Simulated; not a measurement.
# Li_i (void) (+1) in a 72-atom cell of ZnO (P6_3mc)

How does the lattice of ZnO (P6_3mc) respond to Li_i (void) at charge +1, and which states lie at the filling edge? The model is a cell of 72 host atoms with 1 Li put in.

Method: plane-wave PAW DFT, r2SCAN; relaxation and single points of a defect supercell at fixed charge in a uniform background.

### Step 1. The structure

The cell holds 73 atoms: 36 Zn, 36 O and 1 Li. Cell: a = 9.705 Å, b = 9.705 Å, c = 10.424 Å, α = 90.0°, β = 90.0°, γ = 120.0°. It derives from ZnO (space group P6_3mc). Nearest the centre at fractional (0.667, 0.667, 0.095): Li73 at 0.00 Å, O68 at 2.11 Å, O60 at 2.11 Å, Zn66 at 2.11 Å, O36 at 2.11 Å, Zn58 at 2.11 Å, Zn34 at 2.11 Å, Zn65 at 2.47 Å. The cell carries charge +1.

Coordinates:

```xyz
73
Lattice="9.7047 0.0000 0.0000 -4.8523 8.4045 0.0000 0.0000 0.0000 10.4244" Properties=species:S:1:pos:R:3 pbc="T T T"
Zn    1.6174    0.9338    2.6083
Zn    0.0000    1.8677    0.0022
O     1.6174    0.9338    4.5862
O     0.0000    1.8677    1.9801
Zn    1.6174    0.9338    7.8205
Zn    0.0000    1.8677    5.2144
O     1.6174    0.9338    9.7984
O     0.0000    1.8677    7.1923
Zn    0.0000    3.7353    2.6083
Zn   -1.6174    4.6692    0.0022
O     0.0000    3.7353    4.5862
O    -1.6174    4.6692    1.9801
Zn    0.0000    3.7353    7.8205
Zn   -1.6174    4.6692    5.2144
O     0.0000    3.7353    9.7984
O    -1.6174    4.6692    7.1923
Zn   -1.6174    6.5368    2.6083
Zn   -3.2349    7.4707    0.0022
O    -1.6174    6.5368    4.5862
O    -3.2349    7.4707    1.9801
Zn   -1.6174    6.5368    7.8205
Zn   -3.2349    7.4707    5.2144
O    -1.6174    6.5368    9.7984
O    -3.2349    7.4707    7.1923
Zn    4.8523    0.9338    2.6083
Zn    3.2349    1.8677    0.0022
O     4.8523    0.9338    4.5862
O     3.2349    1.8677    1.9801
Zn    4.8523    0.9338    7.8205
Zn    3.2349    1.8677    5.2144
O     4.8523    0.9338    9.7984
O     3.2349    1.8677    7.1923
Zn    3.2349    3.7353    2.6083
Zn    1.6174    4.6692    0.0022
O     3.2349    3.7353    4.5862
O     1.6174    4.6692    1.9801
Zn    3.2349    3.7353    7.8205
Zn    1.6174    4.6692    5.2144
O     3.2349    3.7353    9.7984
O     1.6174    4.6692    7.1923
Zn    1.6174    6.5368    2.6083
Zn    0.0000    7.4707    0.0022
O     1.6174    6.5368    4.5862
O     0.0000    7.4707    1.9801
Zn    1.6174    6.5368    7.8205
Zn    0.0000    7.4707    5.2144
O     1.6174    6.5368    9.7984
O     0.0000    7.4707    7.1923
Zn    8.0872    0.9338    2.6083
Zn    6.4698    1.8677    0.0022
O     8.0872    0.9338    4.5862
O     6.4698    1.8677    1.9801
Zn    8.0872    0.9338    7.8205
Zn    6.4698    1.8677    5.2144
O     8.0872    0.9338    9.7984
O     6.4698    1.8677    7.1923
Zn    6.4698    3.7353    2.6083
Zn    4.8523    4.6692    0.0022
O     6.4698    3.7353    4.5862
O     4.8523    4.6692    1.9801
Zn    6.4698    3.7353    7.8205
Zn    4.8523    4.6692    5.2144
O     6.4698    3.7353    9.7984
O     4.8523    4.6692    7.1923
Zn    4.8523    6.5368    2.6083
Zn    3.2349    7.4707    0.0022
O     4.8523    6.5368    4.5862
O     3.2349    7.4707    1.9801
Zn    4.8523    6.5368    7.8205
Zn    3.2349    7.4707    5.2144
O     4.8523    6.5368    9.7984
O     3.2349    7.4707    7.1923
Li    3.2349    5.6030    0.9911
```

Known beforehand: the electronic dielectric constant, (5.30, 5.30, 5.34), and the static one, (10.07, 10.07, 10.93), from a response run on this crystal (DFPT, PBEsol) at that run's own cell.

The cell's shortest repeat is 9.7 Å.

### Step 2. Relaxing the atoms, r2SCAN

Each atom starts 0.05 Å or so off its site in a random direction: a symmetric start keeps its symmetry, and would miss off-centre moves and Jahn–Teller distortions. Forces are taken at one point at (¼, ¼, ¼). The cell holds 1 electron fewer than the neutral one, with a uniform background that keeps it neutral on the whole.

The input, qp1.relax/input.yaml:

```yaml
crystal:
  lattice:
    - [3.23489549, 0.0, 0.0]
    - [-1.61744775, 2.80150168, 0.0]
    - [0.0, 0.0, 5.2122085]
  atoms:
    - { symbol: Zn, position: [0.66666667, 0.33333333, 0.50041752] }
    - { symbol: Zn, position: [0.33333333, 0.66666667, 0.00041752] }
    - { symbol: O, position: [0.66666667, 0.33333333, 0.87989248] }
    - { symbol: O, position: [0.33333333, 0.66666667, 0.37989248] }
  supercell: [3, 3, 2]
  defects:
    - { interstitial: { symbol: Li, position: [0.666667, 0.666667, 0.095078] } }
total_charge: 1
basis:
  ecutwfc: 500
  xc_grid: 2
hamiltonian:
  xc: r2scan
  pseudopotentials: { kind: paw, paw: { folder: soft_1 } }
kpoints:
  mp_grid: { grid: [1, 1, 1], shift: [0.25, 0.25, 0.25] }
scf:
  occupations: { method: fixed }
  max_iter: 80
output:
  forces: true
  charged_corrections: { epsilon: [5.3, 5.3, 5.34], static_epsilon: [10.07, 10.07, 10.93] }
relax:
  f_tol: 0.02
  max_steps: 80
  random_displacement: { amplitude: 0.05, seed: 3992 }
checkpoint:
  write: "../qp1.relax.run"
  compress: false
  write_wavefunctions: true
  write_every: 100000
```

Run with:

```bash
$ dft run input.yaml --threads 4 --pin off --max-ram 15073MiB --backend cpu --events-out ev --progress --plain --runs-dir out
```

Numbers of over 12 decimals in the logs are rounded to 6 here.

The program printed:

```text
[... repeated set-up lines and file paths are left out, and long positions are rounded to six places ...]
Engine: dft, aarch64-unknown-linux-gnu
Pseudopotentials: kind: paw
Pseudopotential: Zn, paw, valence charge 12, recommended cutoff 500 eV (meta_gga), soft_1/Zn.paw
Pseudopotential: O, paw, valence charge 6, recommended cutoff 500 eV (meta_gga), soft_1/O.paw
Pseudopotential: Li, paw, valence charge 3, recommended cutoff 500 eV (meta_gga), soft_1/Li.paw
Functional definition: r2SCAN
  parameter k0 = 0.174
  parameter k1 = 0.065
  parameter a1 = 4.9479
  exchange = r2scan_x(k0 = k0, k1 = k1, a1 = a1)
  correlation = r2scan_c
Crystal: 73 atoms, lattice volume = 850.248 Å³
Basis set: ecut = 500 eV, 21561 PW (Γ), exchange–correlation on 144×144×160 points (8 copies of the dense FFT grid, shifted against one another)
Bands: 398, of which v1, the nominal top of the filled ones, is band 325 counted from 1 (324 counted from 0)
Symmetry: 1 space group operations
k-points: 1
Non-local potential: Zn, projectors of the file, l = 0: 2, l = 1: 2, l = 2: 3, l = 3: 1
Non-local potential: O, projectors of the file, l = 0: 2, l = 1: 2, l = 2: 1
Non-local potential: Li, projectors of the file, l = 0: 3, l = 1: 2, l = 2: 1
PAW form: soft (Blöchl's): semilocal exchange-correlation on the pseudo side does not see the compensation charge
PAW frozen core: Zn, regenerated for the run's functional (the file was generated under x = pbe(κ = 0.804, μ = 0.219515), c = pbe(β = 0.066725))
PAW frozen core: O, regenerated for the run's functional (the file was generated under x = pbe(κ = 0.804, μ = 0.219515), c = pbe(β = 0.066725))
PAW one-centre angular grid: Zn, 590 points (default); XC on 160 Gauss nodes
PAW one-centre angular grid: O, 302 points (default); XC on 160 Gauss nodes
PAW one-centre angular grid: Li, 302 points (default); XC on 295 of its mesh's 2161 points in the sphere
Initial density: superposition of atomic densities (chi_scale 0.1, normalization cell, long waves kept (reshape's long-wave potential 0.17 eV rms))
Initial wavefunctions: pseudopotential atomic-orbital guess
Functional: x = r2scan, c = r2scan; τ floored in thin density (d = 2e-4 eV/Å³)
SCF iter   1: F=—  HF=-140451.805052 eV  |F-HF|=—  |Δ(HF+E_count)|=         —  Δρ=1.32e-1  dr2=7.84e1  dr2_τ=1.50e0  ethr=3.10e-3  ⟨swp⟩=5.0  Hψ=1450  notcnv=0  defer=71
preconditioner: auto → Resta (q_TF=auto, 2.609 Å⁻¹)  ε∞=5.7  [insulator: Δε(μ)=3.057 eV  Ē_g=14.962 eV  n_scr=242 (ndim 8)  ℏωp=32.4 eV  f_vac=0.000  ε∞_Penn≈5.7]
SCF iter   2: F=—  HF=-140431.097539 eV  |F-HF|=—  |Δ(HF+E_count)|=    2.07e1  Δρ=3.13e-2  dr2=7.53e0  dr2_τ=3.38e-1  ethr=3.10e-3  ⟨swp⟩=3.0  Hψ=728  notcnv=0  defer=71
SCF iter   3: F=—  HF=-140430.007771 eV  |F-HF|=—  |Δ(HF+E_count)|=    1.09e0  Δρ=2.20e-2  dr2=3.49e0  dr2_τ=7.02e-2  ethr=1.16e-3  ⟨swp⟩=2.0  Hψ=725  notcnv=0  defer=70
SCF iter   4: F=—  HF=-140430.008836 eV  |F-HF|=—  |Δ(HF+E_count)|=   1.06e-3  Δρ=8.89e-3  dr2=3.33e-1  dr2_τ=1.25e-2  ethr=5.37e-4  ⟨swp⟩=3.0  Hψ=622  notcnv=0  defer=71
SCF iter   5: F=—  HF=-140430.246179 eV  |F-HF|=—  |Δ(HF+E_count)|=   2.37e-1  Δρ=3.85e-3  dr2=1.16e-1  dr2_τ=6.85e-3  ethr=5.13e-5  ⟨swp⟩=2.0  Hψ=728  notcnv=0  defer=70
SCF iter   6: F=—  HF=-140430.214091 eV  |F-HF|=—  |Δ(HF+E_count)|=   3.21e-2  Δρ=1.59e-3  dr2=1.14e-2  dr2_τ=1.11e-4  ethr=1.78e-5  ⟨swp⟩=2.0  Hψ=657  notcnv=0  defer=71
SCF iter   7: F=—  HF=-140430.218104 eV  |F-HF|=—  |Δ(HF+E_count)|=   4.01e-3  Δρ=5.51e-4  dr2=1.63e-3  dr2_τ=7.36e-5  ethr=1.76e-6  ⟨swp⟩=2.0  Hψ=657  notcnv=0  defer=71
SCF iter   8: F=—  HF=-140430.218662 eV  |F-HF|=—  |Δ(HF+E_count)|=   5.57e-4  Δρ=3.05e-4  dr2=4.23e-4  dr2_τ=1.17e-5  ethr=2.51e-7  ⟨swp⟩=2.0  Hψ=721  notcnv=0  defer=69
SCF iter   9: F=—  HF=-140430.218432 eV  |F-HF|=—  |Δ(HF+E_count)|=   2.30e-4  Δρ=5.20e-5  dr2=2.00e-5  dr2_τ=7.34e-7  ethr=6.51e-8  ⟨swp⟩=2.0  Hψ=619  notcnv=0  defer=69
SCF iter  10: F=-140430.218432 eV  HF=-140430.218437 eV  |F-HF|=5.02e-6  |Δ(HF+E_count)|=   5.70e-6  Δρ=3.22e-5  dr2=6.46e-6  dr2_τ=7.71e-7  ethr=1.54e-9  ⟨swp⟩=4.0  Hψ=1340  notcnv=0
SCF 1 converged in 10 iterations: F = -140430.218432 eV  dr2 = 6.46e-6
  greatest PAW one-centre occupation: 0.999 electrons in one spin orbital (limit 2), on the Li atom at site 72 (counted from 0), in its partial waves of l = 0
relax step   1: F+E_penalty+E_count = -140430.21843219 eV  Δ(F+E_penalty+E_count) = +0.000e0 eV  max|allowed force component| = 2.635e0 eV/Å  Δτ_max = 0.0000 Å  (10 SCF iters, dr2 threshold 1.00e-5 eV, accepted)
[... the SCF cycles and remarks between the steps are left out from here to the last step ...]
relax step   2: F+E_penalty+E_count = -140431.60897784 eV  Δ(F+E_penalty+E_count) = -1.391e0 eV  max|allowed force component| = 1.564e0 eV/Å  Δτ_max = 0.0780 Å  (6 SCF iters, dr2 threshold 1.00e-4 eV, accepted)
relax step   3: F+E_penalty+E_count = -140432.41409574 eV  Δ(F+E_penalty+E_count) = -8.051e-1 eV  max|allowed force component| = 2.029e-1 eV/Å  Δτ_max = 0.1281 Å  (7 SCF iters, dr2 threshold 1.00e-4 eV, accepted)
relax step   4: F+E_penalty+E_count = -140432.43984231 eV  Δ(F+E_penalty+E_count) = -2.575e-2 eV  max|allowed force component| = 9.006e-2 eV/Å  Δτ_max = 0.1305 Å  (7 SCF iters, dr2 threshold 2.57e-6 eV, accepted)
relax step   5: F+E_penalty+E_count = -140432.44269158 eV  Δ(F+E_penalty+E_count) = -2.849e-3 eV  max|allowed force component| = 7.351e-2 eV/Å  Δτ_max = 0.0416 Å  (7 SCF iters, dr2 threshold 5.07e-7 eV, accepted)
relax step   6: F+E_penalty+E_count = -140432.44577309 eV  Δ(F+E_penalty+E_count) = -3.082e-3 eV  max|allowed force component| = 9.219e-3 eV/Å  Δτ_max = 0.0082 Å  (6 SCF iters, dr2 threshold 1.06e-6 eV, accepted)
iter 1 solved again at ethr=1.48e-10 eV; its pass at ethr=3.10e-3 eV (dr2=9.65e-7 eV) is discarded
SCF iter   1: F=—  HF=-140432.445774 eV  |F-HF|=—  |Δ(HF+E_count)|=         —  Δρ=1.20e-5  dr2=9.66e-7  dr2_τ=2.33e-8  ethr=1.48e-10  ⟨swp⟩=1.0  Hψ=1007  notcnv=0  defer=67
SCF iter   2: F=—  HF=-140432.445774 eV  |F-HF|=—  |Δ(HF+E_count)|=   3.48e-7  Δρ=4.20e-6  dr2=2.63e-7  dr2_τ=6.79e-9  ethr=1.48e-10  ⟨swp⟩=2.0  Hψ=619  notcnv=0  defer=67
SCF iter   3: F=—  HF=-140432.445774 eV  |F-HF|=—  |Δ(HF+E_count)|=   3.42e-8  Δρ=2.45e-6  dr2=1.43e-7  dr2_τ=1.25e-9  ethr=1.54e-11  ⟨swp⟩=3.0  Hψ=1015  notcnv=0
SCF iter   4: F=-140432.445774 eV  HF=-140432.445774 eV  |F-HF|=1.19e-8  |Δ(HF+E_count)|=   1.57e-8  Δρ=1.11e-6  dr2=1.78e-8  dr2_τ=8.16e-10  ethr=1.54e-11  ⟨swp⟩=3.0  Hψ=1052  notcnv=0
SCF 7 converged in 4 iterations: F = -140432.445774 eV  dr2 = 1.78e-8
relax step   7: F+E_penalty+E_count = -140432.44577396 eV  Δ(F+E_penalty+E_count) = -8.684e-7 eV  max|allowed force component| = 9.320e-3 eV/Å  Δτ_max = 0.0000 Å  (4 SCF iters, accepted)
NSCF: frozen V_eff on 1 k-points
the band table was solved once a step of the walk had ended and its energy, with any forces and stress, was formed, with the checks that follow a solve (1539 applications of the Hamiltonian). They found nothing against the state; [...]
iter 1 solved again at ethr=2.73e-12 eV; its pass at ethr=3.10e-3 eV (dr2=1.78e-8 eV) is discarded
SCF iter   1: F=—  HF=-140432.445774 eV  |F-HF|=—  |Δ(HF+E_count)|=         —  Δρ=1.11e-6  dr2=1.77e-8  dr2_τ=8.15e-10  ethr=2.73e-12  ⟨swp⟩=3.0  Hψ=1499  notcnv=0
SCF iter   2: F=-140432.445774 eV  HF=-140432.445774 eV  |F-HF|=3.00e-9  |Δ(HF+E_count)|=   2.12e-9  Δρ=4.96e-7  dr2=6.26e-9  dr2_τ=1.78e-10  ethr=2.73e-12  ⟨swp⟩=3.0  Hψ=903  notcnv=0
SCF 8 converged in 2 iterations: F = -140432.445774 eV  dr2 = 6.26e-9
NSCF: frozen V_eff on 1 k-points
the band table was solved once a step of the walk had ended and its energy, with any forces and stress, was formed, with the checks that follow a solve (1118 applications of the Hamiltonian). They found nothing against the state; [...]
SCF converged after 2 iterations
Free energy (F): -140432.445774 eV
Harris-Foulkes:  -140432.445774 eV  (|F-HF|=3.00e-9)
Internal energy: -140432.445774 eV  (E = F + TS)
E sigma→0 (E₀):  -140432.445774 eV
Fermi energy:    6.790682 eV
--- Per-component energies (eV) ---
  E_band       = 824.523864
  E_kinetic    = 11348.774978
  E_local      = -79904.026557  (includes V_loc(G=0)·N_el)
  E_nonlocal   = 31786.631765
  E_hartree    = 30119.031477
  E_xc         = -5047.563703
  E_vxc        = -5489.516872  (∫ρ·V_xc dr)
  E_paw        = -75025.810144  (= ΣΔE_a)
  E_vpaw       = -17478.628350  (= ΣTr[D̂ρ^β])
  E_aug_tail   = 0.011990  (compensation charges beyond the density's cutoff)
  E_vtau       = 323.214576  (kinetic-family band-sum trace: ∫τ·v_τ [+ j·A + Jᵃ·Aᵃ] dr)
  E_ewald      = -53701.771492
  E_core_change = -7.724088  (= ΣΔE_core)
  E_smearing   = -0.000000  (= −TS)
  E_closure    = 0.000000  (closes the sum)
  E_deformation_potential = 14.321337  (in the stress; not in F)
  Σ components = -140432.445774   (vs F -140432.445774, Δ=0.00e0)
--- Forces (eV/Å), atoms counted from 1 ---
  atom   1  Zn     0.00060045    -0.00263985    -0.00160672
  atom   2  Zn    -0.00036168     0.00219925    -0.00341814
  [... 30 atoms left out ...]
  atom  33  Zn     0.00128581    -0.00117553    -0.00140415
  atom  34  Zn    -0.00318543     0.00073811    -0.00627115
  [... 1 atom left out ...]
  atom  36  O     -0.00288435     0.00702809     0.00576353
  [... 4 atoms left out ...]
  atom  41  Zn     0.00412176    -0.00478160    -0.00201927
  [... 16 atoms left out ...]
  atom  58  Zn     0.00242559     0.00087629    -0.00418993
  [... 1 atom left out ...]
  atom  60  O      0.00308361     0.00438037     0.00269796
  [... 4 atoms left out ...]
  atom  65  Zn    -0.00487587    -0.00472707    -0.00564352
  atom  66  Zn     0.00001224     0.00469306    -0.00358248
  [... 1 atom left out ...]
  atom  68  O     -0.00126477     0.00389147     0.00603444
  [... 4 atoms left out ...]
  atom  73  Li    -0.00032338    -0.00933341     0.00269865
  max |Σ_I F_I| component: 5.43e-3 eV/Å
--- Charged-cell corrections in eV (Makov–Payne, q = +1.000 e, ε = [10.070, 10.070, 10.930]) ---
  F (periodic)     = -140432.445774  (uncorrected; the corrections below are reported, never added to it)
  E_corr1          = +0.209311  (monopole, q²α_M/2ε̄L, of the cell on which ε is isotropic)
  F Makov-Payne    = -140432.236463  (F + E_corr1; no measured alignment; for a localised charge, not one spread in a band: unchecked)
  no potential alignment in this run, which stands beside a crystal: run the host's input off dft write-host-input, and read the two finished runs by dft place-levels (neither reads a slab, a wire or a sheet, whose cell leaves a vacuum)
--- Band table (eV) ---
  k-point 0: bands = ["-38.8659", "-12.0558", "-11.9460", "-11.9166", [... 390 left out ...] "17.7709", "17.8397", "17.8834", "17.9165"]
--- Relaxed structure (7 steps of the walk, 7 accepted, 0 SCFs on fresh bases) ---
  F+E_penalty+E_count = -140432.44577396 eV   max|allowed force component| = 9.320e-3 eV/Å
  atoms:
    - { symbol: Zn, position: [0.222957, 0.111425, 0.250826] }
    - { symbol: Zn, position: [0.112194, 0.221987, 0.000411] }
    [... 30 atoms left out ...]
    - { symbol: Zn, position: [0.550332, 0.432620, 0.259316] }
    - { symbol: Zn, position: [0.430420, 0.549010, -0.009711] }
    [... 1 atom left out ...]
    - { symbol: O, position: [0.455364, 0.561091, 0.186187] }
    [... 4 atoms left out ...]
    - { symbol: Zn, position: [0.550284, 0.784181, 0.259192] }
    [... 16 atoms left out ...]
    - { symbol: Zn, position: [0.785326, 0.548457, -0.010107] }
    [... 1 atom left out ...]
    - { symbol: O, position: [0.773457, 0.560780, 0.186146] }
    [... 4 atoms left out ...]
    - { symbol: Zn, position: [0.901843, 0.784056, 0.259438] }
    - { symbol: Zn, position: [0.785084, 0.903926, -0.009827] }
    [... 1 atom left out ...]
    - { symbol: O, position: [0.773307, 0.879099, 0.186197] }
    [... 4 atoms left out ...]
    - { symbol: Li, position: [0.667943, 0.666959, 0.118598] }
```

It took 4 min on 4 threads of Arm Neoverse V1, shared host; peak memory 2.9 GiB.

Step by step:

```
step  energy less that of the first step (eV)  largest force component (eV/Å)
   1                                   0.0000                          2.6353
   2                                  -1.3905                          1.5643
   3                                  -2.1957                          0.2029
   4                                  -2.2214                          0.0901
   5                                  -2.2243                          0.0735
   6                                  -2.2273                          0.0092
   7                                  -2.2273                          0.0093
```

The atoms that moved most (Å, from the sites as typed, ahead of the random displacement, the mean shift of all atoms taken out):

```
atom      dx      dy      dz  length
Li73   0.008  -0.001   0.244   0.245
Zn58   0.104  -0.063  -0.108   0.163
Zn66  -0.005   0.123  -0.105   0.162
Zn34  -0.108  -0.058  -0.104   0.161
Zn65   0.092   0.049   0.096   0.142
Zn33   0.003  -0.103   0.094   0.139
Zn41  -0.085   0.050   0.093   0.136
 O36   0.076   0.043  -0.040   0.096
```

The largest force component ends at 0.0093 eV/Å, within the tolerance of 0.02 eV/Å. The energy fell by 2.23 eV, counted from the randomly displaced start.

Neighbours of Li73 at the end:

```
atom  distance (Å)
 O60         1.913
 O68         1.917
 O36         1.921
Zn58         2.394
Zn66         2.400
Zn34         2.403
Zn65         2.454
Zn33         2.456
Zn41         2.459
```

[end of part 1 of 2]

[Logs are printed without paths, hosts, clocks, repeated set-up lines and the standing remarks that a program may print on its own settings, such as how far it seeks lower states.]

[Hosts, paths, dates, database ids (printed as entryN), source tags and the programs' standing remarks are cut or masked in the printed files.]

[A defect's name tells the site on which it was built; relaxed atoms can leave that site.]

[For some hosts the program warned that the k-mesh of the response run may be too coarse for force constants and the static dielectric constant; such warnings are not shown here.]
